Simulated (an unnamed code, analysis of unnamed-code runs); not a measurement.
# Li5SbO5 (C2/m), nudged elastic band: V_O hop (2.8 Å) (q = +2)

Wanted: path and barrier of a jump of O in Li5SbO5 (C2/m) at charge +2. The case: V_O hop (2.8 Å), in a cell of 44 host atoms with 1 O taken out.

Program: the unnamed code. Level of theory: plane-wave PAW DFT, PBEsol; nudged elastic band between two relaxed defect structures at fixed charge in a uniform background. Results are calculated unless marked as measured.

## (1) Set-up

The cell holds 43 atoms: 20 Li, 4 Sb and 19 O. Cell: a = 7.062 Å, b = 9.527 Å, c = 10.478 Å, α = 41.0°, β = 91.5°, γ = 76.7°. It derives from Li5SbO5 (space group C2/m). Nearest the centre at fractional (0.380, 0.374, 0.620): O26 at 1.39 Å, Sb24 at 1.41 Å, Li6 at 1.49 Å, O29 at 2.46 Å, O32 at 2.46 Å, Li9 at 2.69 Å, Li12 at 2.69 Å, Li1 at 2.76 Å. The cell carries charge +2.

The cell's shortest repeat is 7.1 Å.

## (2) Relaxation of the start point, charge +2

The ends come first: from an unrelaxed start the top is counted from too high an energy, and the barrier comes out too low. Small random displacements break the symmetry of the ideal sites, so that the defect can distort if it gains by it. The charge of +2 is set by the electron count, and a uniform background keeps the cell neutral.

The input, qp2.start/input.yaml:

```yaml
crystal:
  lattice:
    - [-1.88092547, 4.02857628, 5.48682517]
    - [7.79159556, 0.0, 5.48255518]
    - [9.67252104, 4.02857628, -0.00426998]
  atoms:
    - { symbol: Li, position: [0.18438463, 0.47270795, 0.31561537] }
    - { symbol: Li, position: [0.18438463, 0.47270795, 0.81561537] }
    - { symbol: Li, position: [0.68438463, 0.97270795, 0.31561537] }
    - { symbol: Li, position: [0.68438463, 0.97270795, 0.81561537] }
    - { symbol: Li, position: [0.25, 0.25, 0.25] }
    - { symbol: Li, position: [0.25, 0.25, 0.75] }
    - { symbol: Li, position: [0.75, 0.75, 0.25] }
    - { symbol: Li, position: [0.75, 0.75, 0.75] }
    - { symbol: Li, position: [0.08574006, 0.77428776, 0.41425994] }
    - { symbol: Li, position: [0.08574006, 0.77428776, 0.91425994] }
    - { symbol: Li, position: [0.58574006, 0.27428776, 0.41425994] }
    - { symbol: Li, position: [0.58574006, 0.27428776, 0.91425994] }
    - { symbol: Li, position: [0.41425994, 0.72571224, 0.08574006] }
    - { symbol: Li, position: [0.41425994, 0.72571224, 0.58574006] }
    - { symbol: Li, position: [0.91425994, 0.22571224, 0.08574006] }
    - { symbol: Li, position: [0.91425994, 0.22571224, 0.58574006] }
    - { symbol: Li, position: [0.31561537, 0.02729205, 0.18438463] }
    - { symbol: Li, position: [0.31561537, 0.02729205, 0.68438463] }
    - { symbol: Li, position: [0.81561537, 0.52729205, 0.18438463] }
    - { symbol: Li, position: [0.81561537, 0.52729205, 0.68438463] }
    - { symbol: Sb, position: [0.0, 0.0, 0.0] }
    - { symbol: Sb, position: [0.0, 0.0, 0.5] }
    - { symbol: Sb, position: [0.5, 0.5, 0.0] }
    - { symbol: Sb, position: [0.5, 0.5, 0.5] }
    - { symbol: O, position: [0.34036769, 0.48539448, 0.15963231] }
    - { symbol: O, position: [0.34036769, 0.48539448, 0.65963231] }
    - { symbol: O, position: [0.84036769, 0.98539448, 0.15963231] }
    - { symbol: O, position: [0.84036769, 0.98539448, 0.65963231] }
    - { symbol: O, position: [0.25, 0.75, 0.25] }
    - { symbol: O, position: [0.25, 0.75, 0.75] }
    - { symbol: O, position: [0.75, 0.25, 0.25] }
    - { symbol: O, position: [0.75, 0.25, 0.75] }
    - { symbol: O, position: [0.41968604, 0.26177547, 0.08031396] }
    - { symbol: O, position: [0.91968604, 0.76177547, 0.08031396] }
    - { symbol: O, position: [0.91968604, 0.76177547, 0.58031396] }
    - { symbol: O, position: [0.08031396, 0.23822453, 0.41968604] }
    - { symbol: O, position: [0.08031396, 0.23822453, 0.91968604] }
    - { symbol: O, position: [0.58031396, 0.73822453, 0.41968604] }
    - { symbol: O, position: [0.58031396, 0.73822453, 0.91968604] }
    - { symbol: O, position: [0.15963231, 0.01460552, 0.34036769] }
    - { symbol: O, position: [0.15963231, 0.01460552, 0.84036769] }
    - { symbol: O, position: [0.65963231, 0.51460552, 0.34036769] }
    - { symbol: O, position: [0.65963231, 0.51460552, 0.84036769] }
total_charge: 2
basis:
  ecutwfc: 420
  xc_grid: 2
hamiltonian:
  xc: pbesol
kpoints:
  mp_grid: { grid: [1, 1, 1] }
scf:
  occupations: { method: fixed }
  max_iter: 60
output:
  forces: true
relax:
  f_tol: 0.02
  max_steps: 70
  random_displacement: { amplitude: 0.03, seed: 8089 }
```

Launch:

```bash
$ dft run input.yaml --threads 4 --pin off --max-ram 7536MiB --backend cpu --events-out ev --progress --plain --runs-dir out
```

Numbers of over 12 decimals in the logs are rounded to 6 here.

The program printed:

```text
[... repeated set-up lines and file paths are left out, and long positions are rounded to six places ...]
The last accepted step is kept in <dir> (removed where the run ends without a failure and the disk answers)
Engine: dft, x86_64-unknown-linux-gnu
Pseudopotentials: kind: paw
Pseudopotential: Li, paw, valence charge 3, recommended cutoff 420 eV (normal), Li.paw
Pseudopotential: Sb, paw, valence charge 15, recommended cutoff 420 eV (normal), Sb.paw
Pseudopotential: O, paw, valence charge 6, recommended cutoff 420 eV (normal), O.paw
Functional definition: PBEsol
  exchange = pbesol_x
  correlation = pbesol_c
Crystal: 43 atoms, lattice volume = 427.540 Å³
Basis set: ecut = 420 eV, 8367 PW (Γ), exchange–correlation on 96×128×144 points (8 copies of the dense FFT grid, shifted against one another)
Bands: 159, of which v1, the nominal top of the filled ones, is band 116 counted from 1 (115 counted from 0)
Symmetry: 1 space group operations
k-points: 1
Non-local potential: Li, projectors of the file, l = 0: 3, l = 1: 2, l = 2: 1
Non-local potential: Sb, projectors of the file, l = 0: 2, l = 1: 2, l = 2: 2, l = 3: 2
Non-local potential: O, projectors of the file, l = 0: 2, l = 1: 2, l = 2: 1
PAW form: soft (Blöchl's): semilocal exchange-correlation on the pseudo side does not see the compensation charge
PAW frozen core: Sb, regenerated for the run's functional, and the local potential with it (the file was generated under x = pbe(κ = 0.804, μ = 0.219515), c = pbe(β = 0.066725))
PAW frozen core: O, regenerated for the run's functional, and the local potential with it (the file was generated under x = pbe(κ = 0.804, μ = 0.219515), c = pbe(β = 0.066725))
PAW one-centre angular grid: Li, 110 points (default); XC on 64 Gauss nodes
PAW one-centre angular grid: Sb, 590 points (default); XC on 64 Gauss nodes
PAW one-centre angular grid: O, 110 points (default); XC on 64 Gauss nodes
Initial density: superposition of atomic densities (neutral atoms scaled as one to the charged cell's electrons: chi_scale 0, normalization atom), corrected by the library's trained network
Initial wavefunctions: pseudopotential atomic-orbital guess
Functional: x = pbesol(κ = 0.804, μ = 0.123457), c = pbesol(β = 0.046)
SCF iter   1: F=—  HF=-40392.410322 eV  |F-HF|=—  |Δ(HF+E_count)|=         —  Δρ=2.10e-2  dr2=5.32e0  ethr=1.77e-3  ⟨swp⟩=4.0  Hψ=519  notcnv=0  defer=41
preconditioner: auto → Resta (q_TF=auto, 2.464 Å⁻¹)  ε∞=3.2  [insulator: Δε(μ)=1.526 eV  Ē_g=14.894 eV  n_scr=106 (ndim 8)  ℏωp=22.1 eV  f_vac=0.081  ε∞_Penn≈3.2]
SCF iter   2: F=—  HF=-40390.975637 eV  |F-HF|=—  |Δ(HF+E_count)|=    1.43e0  Δρ=1.11e-2  dr2=1.14e0  ethr=1.77e-3  ⟨swp⟩=2.0  Hψ=265  notcnv=0  defer=41
SCF iter   3: F=—  HF=-40390.736775 eV  |F-HF|=—  |Δ(HF+E_count)|=   2.39e-1  Δρ=1.07e-2  dr2=5.44e-1  ethr=4.92e-4  ⟨swp⟩=3.0  Hψ=221  notcnv=0  defer=29
automatic band count: iteration 3 solves 147 bands in place of 159: the levels show a gap, and the empty bands left out lie too high to hold charge; the band table lists the bands solved (type scf.n_extra_bands for more)
SCF iter   4: F=—  HF=-40390.659316 eV  |F-HF|=—  |Δ(HF+E_count)|=   7.75e-2  Δρ=4.58e-3  dr2=1.10e-1  ethr=2.34e-4  ⟨swp⟩=5.0  Hψ=292  notcnv=0  defer=41
automatic band count: iteration 4 solves 159 bands in place of 147: the levels no longer show a gap clear of their residuals, so the SCF keeps every band
SCF iter   5: F=—  HF=-40390.647344 eV  |F-HF|=—  |Δ(HF+E_count)|=   1.20e-2  Δρ=2.92e-3  dr2=5.27e-2  ethr=4.73e-5  ⟨swp⟩=2.0  Hψ=183  notcnv=0  defer=41
SCF iter   6: F=—  HF=-40390.646703 eV  |F-HF|=—  |Δ(HF+E_count)|=   6.41e-4  Δρ=1.77e-3  dr2=2.85e-2  ethr=2.27e-5  ⟨swp⟩=2.0  Hψ=158  notcnv=0  defer=41
SCF iter   7: F=—  HF=-40390.645328 eV  |F-HF|=—  |Δ(HF+E_count)|=   1.37e-3  Δρ=1.12e-3  dr2=1.23e-2  ethr=1.23e-5  ⟨swp⟩=2.0  Hψ=123  notcnv=0  defer=41
SCF iter   8: F=—  HF=-40390.644725 eV  |F-HF|=—  |Δ(HF+E_count)|=   6.03e-4  Δρ=5.21e-4  dr2=2.38e-3  ethr=5.30e-6  ⟨swp⟩=2.0  Hψ=123  notcnv=0  defer=41
SCF iter   9: F=—  HF=-40390.644968 eV  |F-HF|=—  |Δ(HF+E_count)|=   2.43e-4  Δρ=1.00e-4  dr2=5.88e-5  ethr=1.02e-6  ⟨swp⟩=2.0  Hψ=123  notcnv=0  defer=40
SCF iter  10: F=—  HF=-40390.644999 eV  |F-HF|=—  |Δ(HF+E_count)|=   3.11e-5  Δρ=6.72e-5  dr2=2.07e-5  ethr=2.53e-8  ⟨swp⟩=2.0  Hψ=195  notcnv=0  defer=41
SCF iter  11: F=-40390.645006 eV  HF=-40390.645006 eV  |F-HF|=6.26e-7  |Δ(HF+E_count)|=   6.36e-6  Δρ=2.54e-5  dr2=3.10e-6  ethr=4.31e-9  ⟨swp⟩=4.0  Hψ=431  notcnv=0
SCF 1 converged in 11 iterations: F = -40390.645006 eV  dr2 = 3.10e-6
  greatest PAW one-centre occupation: 1.000 electrons in one spin orbital (limit 2), on the Li atom at site 15 (counted from 0), in its partial waves of l = 0
relax step   1: F+E_penalty+E_count = -40390.64500624 eV  Δ(F+E_penalty+E_count) = +0.000e0 eV  max|allowed force component| = 4.821e0 eV/Å  Δτ_max = 0.0000 Å  (11 SCF iters, dr2 threshold 1.00e-5 eV, accepted)
[... the SCF cycles and remarks between the steps are left out from here to the last step ...]
relax step   2: F+E_penalty+E_count = -40392.57563436 eV  Δ(F+E_penalty+E_count) = -1.931e0 eV  max|allowed force component| = 1.259e0 eV/Å  Δτ_max = 0.1995 Å  (8 SCF iters, dr2 threshold 1.00e-4 eV, accepted)
relax step   3: F+E_penalty+E_count = -40393.19035436 eV  Δ(F+E_penalty+E_count) = -6.147e-1 eV  max|allowed force component| = 1.735e0 eV/Å  Δτ_max = 0.1950 Å  (7 SCF iters, dr2 threshold 9.90e-5 eV, accepted)
relax step   4: F+E_penalty+E_count = -40393.30860312 eV  Δ(F+E_penalty+E_count) = -1.182e-1 eV  max|allowed force component| = 1.468e-1 eV/Å  Δτ_max = 0.0576 Å  (6 SCF iters, dr2 threshold 1.00e-4 eV, accepted)
relax step   5: F+E_penalty+E_count = -40393.31447274 eV  Δ(F+E_penalty+E_count) = -5.870e-3 eV  max|allowed force component| = 3.440e-1 eV/Å  Δτ_max = 0.1569 Å  (8 SCF iters, dr2 threshold 1.35e-6 eV, accepted)
relax step   6: F+E_penalty+E_count = -40393.34957657 eV  Δ(F+E_penalty+E_count) = -3.510e-2 eV  max|allowed force component| = 1.149e-1 eV/Å  Δτ_max = 0.0855 Å  (7 SCF iters, dr2 threshold 7.39e-6 eV, accepted)
relax step   7: F+E_penalty+E_count = -40393.35301925 eV  Δ(F+E_penalty+E_count) = -3.443e-3 eV  max|allowed force component| = 2.797e-2 eV/Å  Δτ_max = 0.0264 Å  (7 SCF iters, dr2 threshold 1.47e-6 eV, accepted)
SCF iter   1: F=—  HF=-40393.353942 eV  |F-HF|=—  |Δ(HF+E_count)|=         —  Δρ=8.51e-4  dr2=1.80e-3  ethr=9.16e-6  ⟨swp⟩=3.0  Hψ=240  notcnv=0  defer=29
automatic band count: iteration 1 solves 147 bands in place of 159: the levels show a gap, and the empty bands left out lie too high to hold charge; the band table lists the bands solved (type scf.n_extra_bands for more)
SCF iter   2: F=—  HF=-40393.353683 eV  |F-HF|=—  |Δ(HF+E_count)|=   2.59e-4  Δρ=4.33e-4  dr2=4.73e-4  ethr=7.78e-7  ⟨swp⟩=2.0  Hψ=224  notcnv=0  defer=29
SCF iter   3: F=—  HF=-40393.353663 eV  |F-HF|=—  |Δ(HF+E_count)|=   2.04e-5  Δρ=2.13e-4  dr2=1.78e-4  ethr=2.04e-7  ⟨swp⟩=2.0  Hψ=219  notcnv=0  defer=23
SCF iter   4: F=—  HF=-40393.353626 eV  |F-HF|=—  |Δ(HF+E_count)|=   3.64e-5  Δρ=4.40e-5  dr2=7.58e-6  ethr=7.66e-8  ⟨swp⟩=2.0  Hψ=200  notcnv=0  defer=23
SCF iter   5: F=—  HF=-40393.353901 eV  |F-HF|=—  |Δ(HF+E_count)|=   2.75e-4  Δρ=2.86e-5  dr2=2.89e-6  ethr=3.27e-9  ⟨swp⟩=2.0  Hψ=220  notcnv=0  defer=23
SCF iter   6: F=—  HF=-40393.353901 eV  |F-HF|=—  |Δ(HF+E_count)|=   2.24e-7  Δρ=9.09e-6  dr2=2.48e-7  ethr=1.25e-9  ⟨swp⟩=2.0  Hψ=200  notcnv=0  defer=23
SCF iter   7: F=-40393.353901 eV  HF=-40393.353901 eV  |F-HF|=4.95e-10  |Δ(HF+E_count)|=   1.89e-7  Δρ=3.45e-6  dr2=4.30e-8  ethr=4.31e-11  ⟨swp⟩=4.0  Hψ=435  notcnv=0
SCF 8 converged in 7 iterations: F = -40393.353901 eV  dr2 = 4.30e-8
relax step   8: F+E_penalty+E_count = -40393.35390126 eV  Δ(F+E_penalty+E_count) = -8.820e-4 eV  max|allowed force component| = 1.178e-2 eV/Å  Δτ_max = 0.0129 Å  (7 SCF iters, accepted)
SCF converged after 7 iterations
Free energy (F): -40393.353901 eV
Harris-Foulkes:  -40393.353901 eV  (|F-HF|=4.95e-10)
Internal energy: -40393.353901 eV  (E = F + TS)
E sigma→0 (E₀):  -40393.353901 eV
Fermi energy:    4.861541 eV
--- Per-component energies (eV) ---
  E_band       = -2575.585775
  E_kinetic    = 4617.257998
  E_local      = -18271.874225  (includes V_loc(G=0)·N_el)
  E_nonlocal   = 1748.211898
  E_hartree    = 7363.790589
  E_xc         = -2150.157492
  E_vxc        = -2445.014895  (∫ρ·V_xc dr)
  E_paw        = -21323.159566  (= ΣΔE_a)
  E_vpaw       = -2951.795810  (= ΣTr[D̂ρ^β])
  E_aug_tail   = 0.046460  (compensation charges beyond the density's cutoff)
  E_ewald      = -12379.467463
  E_core_change = 1.997898  (= ΣΔE_core)
  E_smearing   = -0.000000  (= −TS)
  E_closure    = -0.000000  (closes the sum)
  E_deformation_potential = 32.498503  (in the stress; not in F)
  Σ components = -40393.353901   (vs F -40393.353901, Δ=0.00e0)
--- Forces (eV/Å), atoms counted from 1 ---
  atom   1  Li    -0.00173847     0.00012310    -0.00163994
  atom   2  Li    -0.00089845     0.00020047     0.00386772
  [... 1 atom left out ...]
  atom   4  Li    -0.00036006    -0.00087854    -0.00036055
  [... 1 atom left out ...]
  atom   6  Li     0.00432216    -0.00090397     0.00024254
  [... 2 atoms left out ...]
  atom   9  Li     0.00149817     0.00524642    -0.00035707
  [... 2 atoms left out ...]
  atom  12  Li     0.00076409    -0.00512900     0.00043424
  [... 5 atoms left out ...]
  atom  18  Li     0.00443321     0.00004532    -0.00414203
  [... 5 atoms left out ...]
  atom  24  Sb    -0.00037343     0.00204270    -0.00666753
  [... 1 atom left out ...]
  atom  26  O     -0.00646951    -0.00044243     0.00279090
  [... 2 atoms left out ...]
  atom  29  O      0.00033573     0.01177870    -0.00075833
  [... 2 atoms left out ...]
  atom  32  O      0.00034664    -0.01031961     0.00021570
  [... 11 atoms left out ...]
  max |Σ_I F_I| component: 6.79e-5 eV/Å
--- Relaxed structure (8 steps of the walk, 8 accepted, 0 SCFs on fresh bases) ---
  F+E_penalty+E_count = -40393.35390126 eV   max|allowed force component| = 1.178e-2 eV/Å
  atoms:
    - { symbol: Li, position: [0.165886, 0.491405, 0.287765] }
    - { symbol: Li, position: [0.183282, 0.482271, 0.816071] }
    [... 1 atom left out ...]
    - { symbol: Li, position: [0.711634, 0.945607, 0.833514] }
    [... 1 atom left out ...]
    - { symbol: Li, position: [0.227699, 0.251603, 0.771857] }
    [... 2 atoms left out ...]
    - { symbol: Li, position: [0.081196, 0.772822, 0.414754] }
    [... 2 atoms left out ...]
    - { symbol: Li, position: [0.584601, 0.269381, 0.918200] }
    [... 5 atoms left out ...]
    - { symbol: Li, position: [0.299272, -0.008854, 0.700110] }
    [... 5 atoms left out ...]
    - { symbol: Sb, position: [0.507990, 0.525781, 0.491366] }
    [... 1 atom left out ...]
    - { symbol: O, position: [0.340341, 0.472631, 0.659036] }
    [... 2 atoms left out ...]
    - { symbol: O, position: [0.248173, 0.705537, 0.271354] }
    [... 2 atoms left out ...]
    - { symbol: O, position: [0.727980, 0.225677, 0.751204] }
    [... 11 atoms left out ...]
```

Run time: 17 s. Hardware: 4 threads of Intel Xeon Platinum 8488C (Sapphire Rapids), shared host; peak memory 0.65 GiB; 56 s of CPU time.

The steps of the relaxation:

```csv
step,energy less that of the first step (eV),largest force component (eV/Å)
1,0.0000,4.8210
2,-1.9306,1.2585
3,-2.5453,1.7346
4,-2.6636,0.1468
5,-2.6695,0.3440
6,-2.7046,0.1149
7,-2.7080,0.0280
8,-2.7089,0.0118
```

The atoms that moved most (Å, from the sites as typed, ahead of the random displacement, the mean shift of all atoms taken out):

```csv
atom,dx,dy,dz,length
Li18,-0.095,0.000,-0.290,0.305
O32,-0.133,-0.081,-0.256,0.300
O29,-0.133,0.081,-0.256,0.299
Li6,0.270,0.001,-0.115,0.293
Li11,-0.225,0.000,0.167,0.280
Sb24,0.106,0.000,0.183,0.212
Li4,-0.086,0.184,-0.001,0.203
Li1,-0.085,-0.184,-0.001,0.203
```

Neighbours of O26 at the end:

```csv
atom,distance (Å)
Li6,1.878
Sb24,1.946
Li2,2.056
Li12,2.093
Li9,2.093
Li14,2.214
O32,2.727
O29,2.727
```

Read from the output:

| Item | Value |
| --- | --- |
| free energy | -40393.3539 eV |
| largest move from the ideal geometry of this structure, a common shift of the far atoms taken out | 0.3139 Å |

The relaxation gained 2.709 eV and ended with a largest force component of 0.012 eV/Å.

## (3) Relaxation of the end point, charge +2

The end point is relaxed in the same cell and settings, so that the two energies compare.

The input, qp2.end/input.yaml:

```yaml
crystal:
  lattice:
    - [-1.88092547, 4.02857628, 5.48682517]
    - [7.79159556, 0.0, 5.48255518]
    - [9.67252104, 4.02857628, -0.00426998]
  atoms:
    - { symbol: Li, position: [0.18438463, 0.47270795, 0.31561537] }
    - { symbol: Li, position: [0.18438463, 0.47270795, 0.81561537] }
[... 1 atom line left out ...]
    - { symbol: Li, position: [0.68438463, 0.97270795, 0.81561537] }
[... 1 atom line left out ...]
    - { symbol: Li, position: [0.25, 0.25, 0.75] }
[... 2 atom lines left out ...]
    - { symbol: Li, position: [0.08574006, 0.77428776, 0.41425994] }
[... 2 atom lines left out ...]
    - { symbol: Li, position: [0.58574006, 0.27428776, 0.91425994] }
[... 5 atom lines left out ...]
    - { symbol: Li, position: [0.31561537, 0.02729205, 0.68438463] }
[... 5 atom lines left out ...]
    - { symbol: Sb, position: [0.5, 0.5, 0.5] }
[... 1 atom line left out ...]
    - { symbol: O, position: [0.4196, 0.262095, 0.5804] }
[... 2 atom lines left out ...]
    - { symbol: O, position: [0.25, 0.75, 0.25] }
[... 2 atom lines left out ...]
    - { symbol: O, position: [0.75, 0.25, 0.75] }
[... 5 atom lines left out ...]
    - { symbol: O, position: [0.58031396, 0.73822453, 0.41968604] }
[... 4 atom lines left out ...]
    - { symbol: O, position: [0.65963231, 0.51460552, 0.84036769] }
total_charge: 2
basis:
  ecutwfc: 420
  xc_grid: 2
hamiltonian:
  xc: pbesol
kpoints:
  mp_grid: { grid: [1, 1, 1] }
scf:
  occupations: { method: fixed }
  max_iter: 60
output:
  forces: true
relax:
  f_tol: 0.02
  max_steps: 70
  random_displacement: { amplitude: 0.03, seed: 8089 }
```

The program printed:

```text
[...]
Crystal: 43 atoms, lattice volume = 427.540 Å³
Basis set: ecut = 420 eV, 8367 PW (Γ), exchange–correlation on 96×128×144 points (8 copies of the dense FFT grid, shifted against one another)
Bands: 159, of which v1, the nominal top of the filled ones, is band 116 counted from 1 (115 counted from 0)
Symmetry: 1 space group operations
k-points: 1
[...]
SCF iter   1: F=—  HF=-40392.407918 eV  |F-HF|=—  |Δ(HF+E_count)|=         —  Δρ=2.09e-2  dr2=5.08e0  ethr=1.77e-3  ⟨swp⟩=4.0  Hψ=518  notcnv=0  defer=41
[...]
SCF iter  11: F=-40390.729204 eV  HF=-40390.729202 eV  |F-HF|=2.34e-6  |Δ(HF+E_count)|=   5.83e-6  Δρ=1.80e-5  dr2=1.71e-6  ethr=4.31e-9  ⟨swp⟩=4.0  Hψ=410  notcnv=0
SCF 1 converged in 11 iterations: F = -40390.729204 eV  dr2 = 1.71e-6
[...]
max |Σ_I F_I| component: 1.14e-4 eV/Å
--- Relaxed structure (8 steps of the walk, 7 accepted, 0 SCFs on fresh bases) ---
  F+E_penalty+E_count = -40392.99277460 eV   max|allowed force component| = 1.675e-2 eV/Å
  atoms:
    - { symbol: Li, position: [0.181361, 0.471668, 0.314868] }
    - { symbol: Li, position: [0.161908, 0.478452, 0.837557] }
    [... 1 atom left out ...]
    - { symbol: Li, position: [0.684850, 0.969443, 0.818342] }
    [... 1 atom left out ...]
    - { symbol: Li, position: [0.238649, 0.231816, 0.758773] }
    [... 2 atoms left out ...]
    - { symbol: Li, position: [0.064141, 0.806403, 0.387308] }
    [... 2 atoms left out ...]
    - { symbol: Li, position: [0.611871, 0.257630, 0.935861] }
    [... 5 atoms left out ...]
    - { symbol: Li, position: [0.316319, 0.031053, 0.682917] }
    [... 5 atoms left out ...]
    - { symbol: Sb, position: [0.515386, 0.504271, 0.483947] }
    [... 1 atom left out ...]
    - { symbol: O, position: [0.400463, 0.277398, 0.594691] }
    [... 2 atoms left out ...]
    - { symbol: O, position: [0.242345, 0.747564, 0.269931] }
    [... 2 atoms left out ...]
    - { symbol: O, position: [0.726041, 0.255249, 0.759649] }
    [... 11 atoms left out ...]
[key lines of the parts left out:]
SCF converged after 8 iterations
Free energy (F): -40392.992775 eV
Fermi energy:    4.848637 eV
```

Run time: 18 s. Hardware: 4 threads; peak memory 0.66 GiB; 60 s of CPU time.

The steps of the relaxation:

```csv
step,energy less that of the first step (eV),largest force component (eV/Å)
1,0.0000,3.1192
2,-1.5939,1.2337
3,-2.0921,0.9566
4,-2.2011,0.2671
5,-2.1556,0.6548
6,-2.2517,0.0885
7,-2.2613,0.0412
8,-2.2636,0.0167
```

Relaxation step 5 was tried and not accepted.

The atoms that moved most (Å, from the sites as typed, ahead of the random displacement, the mean shift of all atoms taken out):

```csv
atom,dx,dy,dz,length
Li2,0.303,0.000,-0.094,0.317
O26,0.297,-0.017,-0.023,0.299
Li14,0.153,0.002,0.222,0.270
O32,0.183,-0.055,-0.105,0.218
O29,0.192,0.052,-0.057,0.207
Li11,-0.189,0.000,0.077,0.204
Li12,0.034,0.195,0.050,0.204
Li9,0.034,-0.193,0.056,0.204
```

Neighbours of O26 at the end:

```csv
atom,distance (Å)
Li6,1.912
Sb24,1.936
Li18,2.027
Li1,2.161
Li4,2.191
Li11,2.550
O32,2.708
O29,2.718
```

Numbers from this step:

```yaml
free_energy: -40392.9928 eV
largest_move_from_the_ideal_geometry_of_this_structure_a_common_shift_of_the_far_atoms_taken_out: 0.3276 Å
```

The relaxation gained 2.264 eV and ended with a largest force component of 0.017 eV/Å. The end lies 0.361 eV above the start.

(Part 1 of 3 ends here.)

[Logs are printed without paths, hosts, clocks, repeated set-up lines and the standing remarks that a program may print on its own settings, such as how far it seeks lower states.]

[Hosts, paths, dates, database ids (printed as entryN), source tags and the programs' standing remarks are cut or masked in the printed files.]
